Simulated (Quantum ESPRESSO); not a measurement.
## Collinear magnetic orders of Mn3ZnC with Quantum ESPRESSO

A self-consistent run ends on one state, which hangs on the start. Several orders of Mn3ZnC are started in Quantum ESPRESSO and their energies compared.

Main program and level: Quantum ESPRESSO 7.5; PBE; plane waves with GBRV 1.5 PBE potentials, no spin-orbit coupling.

### 1. The structure

Symmetry: Pm-3m, No. 221, cubic system. Conventional cell: a = 3.876 Å, b = 3.876 Å, c = 3.876 Å, α = 90.00°, β = 90.00°, γ = 90.00°. Mn has 2 C at 1.94 Å and 4 Zn at 2.74 Å and 8 Mn at 2.74 Å nearest. Nearest to Zn lie 12 Mn at 2.74 Å. Nearest to C lie 6 Mn at 1.94 Å. Farther neighbours are not listed.

As a file:

```cif
data_structure
_symmetry_space_group_name_H-M 'Pm-3m'
_symmetry_Int_Tables_number 221
_cell_length_a 3.8755
_cell_length_b 3.8755
_cell_length_c 3.8755
_cell_angle_alpha 90.000
_cell_angle_beta 90.000
_cell_angle_gamma 90.000
_cell_volume 58.21
loop_
_atom_site_label
_atom_site_type_symbol
_atom_site_symmetry_multiplicity
_atom_site_Wyckoff_symbol
_atom_site_fract_x
_atom_site_fract_y
_atom_site_fract_z
_atom_site_occupancy
Mn1 Mn 3 c 0.00000 0.50000 0.50000 1
Zn1 Zn 1 a 0.00000 0.00000 0.00000 1
C1 C 1 b 0.50000 0.50000 0.50000 1
```

The cell comes from Materials Project 2023-11-01, a database of computed structures, and need not be the stable phase.

### 2. Run 1 (ferro +++)

The signs are those of the starting moments on the seeded atoms, the atoms that are given a moment.

Contents of pw.in:

```
&CONTROL
  calculation = 'scf'
  prefix = 'pwscf'
  outdir = './tmp'
  pseudo_dir = './pseudo'
  disk_io = 'nowf'
/
&SYSTEM
  ibrav = 0
  celldm(1) = 8
  nat = 5
  ntyp = 3
  ecutwfc = 40
  ecutrho = 280
  nbnd = 50
  occupations = 'smearing'
  smearing = 'fd'
  degauss = 0.00367493
  nspin = 2
  starting_magnetization(1) = 0.2333
  starting_magnetization(2) = 0
  starting_magnetization(3) = 0
/
&ELECTRONS
  conv_thr = 1d-08
  electron_maxstep = 150
  mixing_beta = 0.3
/
ATOMIC_SPECIES
Mn     54.9380 mn_pbe_v1.5.uspp.F.UPF
Zn     65.3800 zn_pbe_v1.uspp.F.UPF
C      12.0110 c_pbe_v1.2.uspp.F.UPF
CELL_PARAMETERS alat
   0.9154629394817    0.0000000000000    0.0000000000000
   0.0000000000000    0.9154629394817    0.0000000000000
   0.0000000000000    0.0000000000000    0.9154629394817
ATOMIC_POSITIONS crystal
Mn      0.0000000000    0.5000000000    0.5000000000
Mn      0.5000000000    0.5000000000    0.0000000000
Mn      0.5000000000    0.0000000000    0.5000000000
Zn      0.0000000000    0.0000000000    0.0000000000
C       0.5000000000    0.5000000000    0.5000000000
K_POINTS automatic
8 8 8 0 0 0
```

On the command line:

```
$ OMP_NUM_THREADS=1 mpirun -n 4 pw.x -nk 4 -in pw.in > pw.out
```

Output:

```text
Program PWSCF v.7.5 starts

     Message from routine setup:
     using ibrav=0 with symmetry is DISCOURAGED, use correct ibrav instead

     K-points division:     npool     =       4
     Subspace diagonalization in iterative solution of the eigenvalue problem:

     G-vector sticks info
     --------------------
     sticks:   dense  smooth     PW     G-vecs:    dense   smooth      PW
     Sum        1201     673    213                31103    13397    2325

     Using Slab Decomposition

     bravais-lattice index     =            0
     lattice parameter (alat)  =       8.0000  a.u.
     unit-cell volume          =     392.8188 (a.u.)^3
     number of atoms/cell      =            5
     number of atomic types    =            3
     number of electrons       =        69.00
     number of Kohn-Sham states=           50
     kinetic-energy cutoff     =      40.0000  Ry
     charge density cutoff     =     280.0000  Ry
     scf convergence threshold =      1.0E-08
     mixing beta               =       0.3000
     number of iterations used =            8  plain     mixing
     Exchange-correlation= SLA  PW   PBE  PBE
                           (   1   4   3   4   0   0   0)

     celldm(1)=   8.000000  celldm(2)=   0.000000  celldm(3)=   0.000000
     celldm(4)=   0.000000  celldm(5)=   0.000000  celldm(6)=   0.000000

     crystal axes: (cart. coord. in units of alat)
               a(1) = (   0.915463   0.000000   0.000000 )
               a(2) = (   0.000000   0.915463   0.000000 )
               a(3) = (   0.000000   0.000000   0.915463 )

     reciprocal axes: (cart. coord. in units 2 pi/alat)
               b(1) = (  1.092344  0.000000  0.000000 )
               b(2) = (  0.000000  1.092344  0.000000 )
               b(3) = (  0.000000  0.000000  1.092344 )

     PseudoPot. # 1 for Mn read from file:
     mn_pbe_v1.5.uspp.F.UPF
     Pseudo is Ultrasoft + core correction, Zval = 15.0
     Generated by new atomic code, or converted to UPF format
     Using radial grid of  859 points,  6 beta functions with:
                l(1) =   0
                l(2) =   0
                l(3) =   1
                l(4) =   1
                l(5) =   2
                l(6) =   2
     Q(r) pseudized with  8 coefficients,  rinner =    0.950   0.950   0.950
                                                       0.950   0.950

     PseudoPot. # 2 for Zn read from file:
     zn_pbe_v1.uspp.F.UPF
     Pseudo is Ultrasoft, Zval = 20.0
     Generated by new atomic code, or converted to UPF format
     Using radial grid of  943 points,  6 beta functions with:
                l(1) =   0
                l(2) =   0
                l(3) =   1
                l(4) =   1
                l(5) =   2
                l(6) =   2
     Q(r) pseudized with  8 coefficients,  rinner =    1.100   1.100   1.100
                                                       1.100   1.100

     PseudoPot. # 3 for C  read from file:
     c_pbe_v1.2.uspp.F.UPF
     Pseudo is Ultrasoft + core correction, Zval =  4.0
     Generated by new atomic code, or converted to UPF format
     Using radial grid of  721 points,  4 beta functions with:
                l(1) =   0
                l(2) =   0
                l(3) =   1
                l(4) =   1
     Q(r) pseudized with  8 coefficients,  rinner =    1.100   1.100   1.100

     atomic species   valence    mass     pseudopotential
     Mn               15.00    54.93800     Mn( 1.00)
     Zn               20.00    65.38000     Zn( 1.00)
     C                 4.00    12.01100     C ( 1.00)

     Starting magnetic structure
     atomic species   magnetization
     Mn              0.233
     Zn              0.000
     C               0.000

     48 Sym. Ops., with inversion, found

   Cartesian axes

     site n.     atom                  positions (alat units)
         1        Mn     tau(   1) = (   0.0000000   0.4577315   0.4577315  )
         2        Mn     tau(   2) = (   0.4577315   0.4577315   0.0000000  )
         3        Mn     tau(   3) = (   0.4577315   0.0000000   0.4577315  )
         4        Zn     tau(   4) = (   0.0000000   0.0000000   0.0000000  )
         5        C      tau(   5) = (   0.4577315   0.4577315   0.4577315  )

     number of k points=    35  Fermi-Dirac smearing, width (Ry)=  0.0037
                       cart. coord. in units 2pi/alat
        k(    1) = (   0.0000000   0.0000000   0.0000000), wk =   0.0019531
        k(    2) = (   0.0000000   0.0000000   0.1365429), wk =   0.0117188
        k(    3) = (   0.0000000   0.0000000   0.2730859), wk =   0.0117188
        k(    4) = (   0.0000000   0.0000000   0.4096288), wk =   0.0117188
        k(    5) = (   0.0000000   0.0000000  -0.5461718), wk =   0.0058594
        [... 30 further k-points ...]

     Dense  grid:    31103 G-vectors     FFT dimensions: (  40,  40,  40)

     Smooth grid:    13397 G-vectors     FFT dimensions: (  30,  30,  30)

     Check: negative core charge=   -0.000057
     Generating pointlists ...
     new r_m :   0.1888 (alat units)  1.5105 (a.u.) for type    1
     new r_m :   0.2670 (alat units)  2.1362 (a.u.) for type    2
     new r_m :   0.1888 (alat units)  1.5105 (a.u.) for type    3

     Initial potential from superposition of free atoms

     starting charge      67.4996, renormalised to      69.0000
     Starting wfcs are   56 randomized atomic wfcs

     Self-consistent Calculation

     iteration #  1     ecut=    40.00 Ry     beta= 0.30
     Davidson diagonalization with overlap
     ethr =  1.00E-02,  avg # of iterations =  2.9

     total energy              =   -1096.15621539 Ry
     estimated scf accuracy    <      25.29174261 Ry

     total magnetization       =     7.40 Bohr mag/cell
     absolute magnetization    =     7.68 Bohr mag/cell

     iteration #  2     ecut=    40.00 Ry     beta= 0.30
     Davidson diagonalization with overlap
     ethr =  1.00E-02,  avg # of iterations =  2.4

     total energy              =   -1106.23497324 Ry
     estimated scf accuracy    <      13.42922080 Ry

     total magnetization       =     6.00 Bohr mag/cell
     absolute magnetization    =     6.41 Bohr mag/cell

     iteration #  3     ecut=    40.00 Ry     beta= 0.30
     Davidson diagonalization with overlap
     ethr =  1.00E-02,  avg # of iterations =  2.0

     total energy              =   -1106.77132056 Ry
     estimated scf accuracy    <       2.19746474 Ry

     total magnetization       =     7.48 Bohr mag/cell
     absolute magnetization    =     8.23 Bohr mag/cell

     [... further iterations left out ...]

     iteration # 13     ecut=    40.00 Ry     beta= 0.30
     Davidson diagonalization with overlap
     ethr =  4.33E-09,  avg # of iterations =  1.5

     total energy              =   -1106.68119800 Ry
     estimated scf accuracy    <       0.00000094 Ry

     total magnetization       =     7.01 Bohr mag/cell
     absolute magnetization    =     7.85 Bohr mag/cell

     iteration # 14     ecut=    40.00 Ry     beta= 0.30
     Davidson diagonalization with overlap
     ethr =  1.37E-09,  avg # of iterations =  2.0

     total energy              =   -1106.68119828 Ry
     estimated scf accuracy    <       0.00000001 Ry

     total magnetization       =     7.01 Bohr mag/cell
     absolute magnetization    =     7.85 Bohr mag/cell

     iteration # 15     ecut=    40.00 Ry     beta= 0.30
     Davidson diagonalization with overlap
     ethr =  1.83E-11,  avg # of iterations =  2.3

     total energy              =   -1106.68119830 Ry
     estimated scf accuracy    <       0.00000001 Ry

     total magnetization       =     7.01 Bohr mag/cell
     absolute magnetization    =     7.85 Bohr mag/cell

     iteration # 16     ecut=    40.00 Ry     beta= 0.30
     Davidson diagonalization with overlap
     ethr =  1.83E-11,  avg # of iterations =  2.0

     Magnetic moment per site  (integrated on atomic sphere of radius R)
     atom   1 (R=0.189)  charge= 11.9827  magn=  2.1236
     atom   2 (R=0.189)  charge= 11.9827  magn=  2.1236
     atom   3 (R=0.189)  charge= 11.9827  magn=  2.1236
     atom   4 (R=0.267)  charge= 18.9120  magn= -0.0816
     atom   5 (R=0.189)  charge=  3.0682  magn= -0.1829

     End of self-consistent calculation

     [... lines left out ...]
     the Fermi energy is    15.8043 ev

!    total energy              =   -1106.68119832 Ry
     estimated scf accuracy    <          2.7E-10 Ry
     smearing contrib. (-TS)   =      -0.00143998 Ry
     internal energy E=F+TS    =   -1106.67975834 Ry

     The total energy is F=E-TS. E is the sum of the following terms:
     one-electron contribution =    -639.87994025 Ry
     hartree contribution      =     354.30191319 Ry
     xc contribution           =    -125.65034545 Ry
     ewald contribution        =    -695.45138583 Ry

     total magnetization       =     7.01 Bohr mag/cell
     absolute magnetization    =     7.85 Bohr mag/cell

     convergence has been achieved in  16 iterations

=------------------------------------------------------------------------------=
   JOB DONE.
=------------------------------------------------------------------------------=
```

Run time: 94 s. Hardware: 4 MPI ranks of Intel Xeon at 2.50GHz (Skylake/Cascade Lake), shared host; peak memory 0.48 GiB; 5.6 min of CPU time.

Spin moment in the atom's sphere by atom:

| atom | spin moment in the atom's sphere (μB) |
| --- | --- |
| Mn1 | 2.12 |
| Mn2 | 2.12 |
| Mn3 | 2.12 |
| Zn4 | -0.08 |
| C5 | -0.18 |

This step gave:

```
smearing term TS       : 0.01959 eV
magnetization          : 7.012 μB
absolute magnetization : 7.845 μB
final state            : ferromagnetic
```

### 3. Run 2, typed as antiferro q=(0,0,1/2) +−+−+−

This order needs a doubled cell of 10 atoms. The wavevector q is in fractions of the reciprocal vectors of the crystal's primitive cell, as the cells of these inputs are built from it; moments change sign between cells as cos(2π q·R).

Contents of pw.in:

```
&CONTROL
  calculation = 'scf'
  prefix = 'pwscf'
  outdir = './tmp'
  pseudo_dir = './pseudo'
  disk_io = 'nowf'
/
&SYSTEM
  ibrav = 0
  celldm(1) = 8
  nat = 10
  ntyp = 4
  ecutwfc = 40
  ecutrho = 280
  nbnd = 85
  occupations = 'smearing'
  smearing = 'fd'
  degauss = 0.00367493
  nspin = 2
  starting_magnetization(1) = 0.2333
  starting_magnetization(2) = -0.2333
  starting_magnetization(3) = 0
  starting_magnetization(4) = 0
/
&ELECTRONS
  conv_thr = 2d-08
  electron_maxstep = 150
  mixing_beta = 0.3
/
ATOMIC_SPECIES
Mn1    54.9380 mn_pbe_v1.5.uspp.F.UPF
Mn2    54.9380 mn_pbe_v1.5.uspp.F.UPF
Zn     65.3800 zn_pbe_v1.uspp.F.UPF
C      12.0110 c_pbe_v1.2.uspp.F.UPF
CELL_PARAMETERS alat
   0.9154629394817    0.0000000000000    0.0000000000000
   0.0000000000000    0.9154629394817    0.0000000000000
   0.0000000000000    0.0000000000000    1.8309258789634
ATOMIC_POSITIONS crystal
Mn1     0.0000000000    0.5000000000    0.2500000000
Mn2     0.0000000000    0.5000000000    0.7500000000
Mn1     0.5000000000    0.5000000000    0.0000000000
Mn2     0.5000000000    0.5000000000    0.5000000000
Mn1     0.5000000000    0.0000000000    0.2500000000
Mn2     0.5000000000    0.0000000000    0.7500000000
Zn      0.0000000000    0.0000000000    0.0000000000
Zn      0.0000000000    0.0000000000    0.5000000000
C       0.5000000000    0.5000000000    0.2500000000
C       0.5000000000    0.5000000000    0.7500000000
K_POINTS automatic
8 8 4 0 0 0
```

Output:

```text
[banner, memory and clock lines left out]
Program PWSCF v.7.5 starts

     Message from routine setup:
     using ibrav=0 with symmetry is DISCOURAGED, use correct ibrav instead

     bravais-lattice index     =            0
     lattice parameter (alat)  =       8.0000  a.u.
     unit-cell volume          =     785.6376 (a.u.)^3
     number of atoms/cell      =           10
     number of atomic types    =            4
     number of electrons       =       138.00
     number of Kohn-Sham states=           85
     kinetic-energy cutoff     =      40.0000  Ry
     charge density cutoff     =     280.0000  Ry
     scf convergence threshold =      2.0E-08
     mixing beta               =       0.3000
     number of iterations used =            8  plain     mixing
     Exchange-correlation= SLA  PW   PBE  PBE
                           (   1   4   3   4   0   0   0)

     celldm(1)=   8.000000  celldm(2)=   0.000000  celldm(3)=   0.000000
     celldm(4)=   0.000000  celldm(5)=   0.000000  celldm(6)=   0.000000

     crystal axes: (cart. coord. in units of alat)
               a(1) = (   0.915463   0.000000   0.000000 )
               a(2) = (   0.000000   0.915463   0.000000 )
               a(3) = (   0.000000   0.000000   1.830926 )

     reciprocal axes: (cart. coord. in units 2 pi/alat)
               b(1) = (  1.092344  0.000000  0.000000 )
               b(2) = (  0.000000  1.092344  0.000000 )
               b(3) = (  0.000000  0.000000  0.546172 )

     PseudoPot. # 1 for Mn read from file:
     mn_pbe_v1.5.uspp.F.UPF
     Pseudo is Ultrasoft + core correction, Zval = 15.0

     PseudoPot. # 2 for Mn read from file:
     mn_pbe_v1.5.uspp.F.UPF
     Pseudo is Ultrasoft + core correction, Zval = 15.0

     PseudoPot. # 3 for Zn read from file:
     zn_pbe_v1.uspp.F.UPF
     Pseudo is Ultrasoft, Zval = 20.0

     PseudoPot. # 4 for C  read from file:
     c_pbe_v1.2.uspp.F.UPF
     Pseudo is Ultrasoft + core correction, Zval =  4.0

     atomic species   valence    mass     pseudopotential
     Mn1              15.00    54.93800     Mn( 1.00)
     Mn2              15.00    54.93800     Mn( 1.00)
     Zn               20.00    65.38000     Zn( 1.00)
     C                 4.00    12.01100     C ( 1.00)

     Starting magnetic structure
     atomic species   magnetization
     Mn1             0.233
     Mn2            -0.233
     Zn              0.000
     C               0.000

      8 Sym. Ops. (no inversion) found

   Cartesian axes

     site n.     atom                  positions (alat units)
         1        Mn1    tau(   1) = (   0.0000000   0.4577315   0.4577315  )
         2        Mn2    tau(   2) = (   0.0000000   0.4577315   1.3731944  )
         3        Mn1    tau(   3) = (   0.4577315   0.4577315   0.0000000  )
         4        Mn2    tau(   4) = (   0.4577315   0.4577315   0.9154629  )
         5        Mn1    tau(   5) = (   0.4577315   0.0000000   0.4577315  )
         6        Mn2    tau(   6) = (   0.4577315   0.0000000   1.3731944  )
         7        Zn     tau(   7) = (   0.0000000   0.0000000   0.0000000  )
         8        Zn     tau(   8) = (   0.0000000   0.0000000   0.9154629  )
         9        C      tau(   9) = (   0.4577315   0.4577315   0.4577315  )
        10        C      tau(  10) = (   0.4577315   0.4577315   1.3731944  )

     number of k points=    45  Fermi-Dirac smearing, width (Ry)=  0.0037
                       cart. coord. in units 2pi/alat
        k(    1) = (   0.0000000   0.0000000   0.0000000), wk =   0.0039062
        k(    2) = (   0.0000000   0.0000000   0.1365429), wk =   0.0078125
        k(    3) = (   0.0000000   0.0000000  -0.2730859), wk =   0.0039062
        k(    4) = (   0.0000000   0.1365429   0.0000000), wk =   0.0156250
        k(    5) = (   0.0000000   0.1365429   0.1365429), wk =   0.0312500
        [... 40 further k-points ...]

     Dense  grid:    62239 G-vectors     FFT dimensions: (  40,  40,  80)

     Smooth grid:    26875 G-vectors     FFT dimensions: (  30,  30,  60)

     Check: negative core charge=   -0.000057
     Generating pointlists ...
     new r_m :   0.1888 (alat units)  1.5105 (a.u.) for type    1
     new r_m :   0.1888 (alat units)  1.5105 (a.u.) for type    2
     new r_m :   0.2670 (alat units)  2.1362 (a.u.) for type    3
     new r_m :   0.1888 (alat units)  1.5105 (a.u.) for type    4

     Initial potential from superposition of free atoms

     starting charge     134.9991, renormalised to     138.0000
     Starting wfcs are  112 randomized atomic wfcs

     Self-consistent Calculation

     iteration #  1     ecut=    40.00 Ry     beta= 0.30
     Davidson diagonalization with overlap
     ethr =  1.00E-02,  avg # of iterations =  2.0

     total energy              =   -2194.32168974 Ry
     estimated scf accuracy    <      46.54088247 Ry

     total magnetization       =    -0.00 Bohr mag/cell
     absolute magnetization    =    15.34 Bohr mag/cell

     iteration #  2     ecut=    40.00 Ry     beta= 0.30
     Davidson diagonalization with overlap
     ethr =  1.00E-02,  avg # of iterations =  3.0

     total energy              =   -2212.66946480 Ry
     estimated scf accuracy    <      23.00795010 Ry

     total magnetization       =    -0.00 Bohr mag/cell
     absolute magnetization    =    14.01 Bohr mag/cell

     [... further iterations left out ...]

     iteration # 31     ecut=    40.00 Ry     beta= 0.30
     Davidson diagonalization with overlap
     ethr =  6.82E-10,  avg # of iterations =  1.4

     total energy              =   -2213.33746971 Ry
     estimated scf accuracy    <       0.00000023 Ry

     total magnetization       =    -0.00 Bohr mag/cell
     absolute magnetization    =    14.07 Bohr mag/cell

     iteration # 32     ecut=    40.00 Ry     beta= 0.30
     Davidson diagonalization with overlap
     ethr =  1.65E-10,  avg # of iterations =  3.6

     Magnetic moment per site  (integrated on atomic sphere of radius R)
     atom   1 (R=0.189)  charge= 11.9732  magn=  1.9165
     atom   2 (R=0.189)  charge= 11.9732  magn= -1.9169
     atom   3 (R=0.189)  charge= 11.9686  magn=  1.9363
     atom   4 (R=0.189)  charge= 11.9687  magn= -1.9367
     atom   5 (R=0.189)  charge= 11.9732  magn=  1.9165
     atom   6 (R=0.189)  charge= 11.9732  magn= -1.9169
     atom   7 (R=0.267)  charge= 18.9095  magn= -0.0223
     atom   8 (R=0.267)  charge= 18.9095  magn=  0.0224
     atom   9 (R=0.189)  charge=  3.0740  magn= -0.0925
     atom  10 (R=0.189)  charge=  3.0740  magn=  0.0925

     End of self-consistent calculation

     [... lines left out ...]
     the Fermi energy is    15.7290 ev

!    total energy              =   -2213.33747020 Ry
     estimated scf accuracy    <          7.0E-09 Ry
     smearing contrib. (-TS)   =      -0.00643168 Ry
     internal energy E=F+TS    =   -2213.33103852 Ry

     The total energy is F=E-TS. E is the sum of the following terms:
     one-electron contribution =   -1279.35313149 Ry
     hartree contribution      =     708.03189542 Ry
     xc contribution           =    -251.10703080 Ry
     ewald contribution        =   -1390.90277165 Ry

     total magnetization       =    -0.00 Bohr mag/cell
     absolute magnetization    =    14.08 Bohr mag/cell

     convergence has been achieved in  32 iterations
```

Elapsed: 21 min, on 4 MPI ranks; peak memory 1 GiB.

Spin moment in the atom's sphere by atom:

```
atom  spin moment in the atom's sphere (μB)
 Mn1                                   1.92
 Mn2                                  -1.92
 Mn3                                   1.94
 Mn4                                  -1.94
 Mn5                                   1.92
 Mn6                                  -1.92
 Zn7                                  -0.02
 Zn8                                   0.02
  C9                                  -0.09
 C10                                   0.09
```

This step gave:

```yaml
smearing_term_ts: 0.08751 eV
magnetization: 0 μB
absolute_magnetization: 14.08 μB
final_state: antiferromagnetic
```

(Continued in part 2 of 2.)

[Logs and program files are shortened in this print: banners, set-up blocks, solver, clock and traceback lines can be left out without a mark of their own.]

[Logs are printed without paths, hosts, clocks, repeated set-up lines and the standing remarks that a program may print on its own settings, such as how far it seeks lower states.]

[Hosts, paths, dates, database ids (printed as entryN), source tags and the programs' standing remarks are cut or masked in the printed files.]

[Where a cell is said to come from a database of computed structures, the database is the Materials Project.]
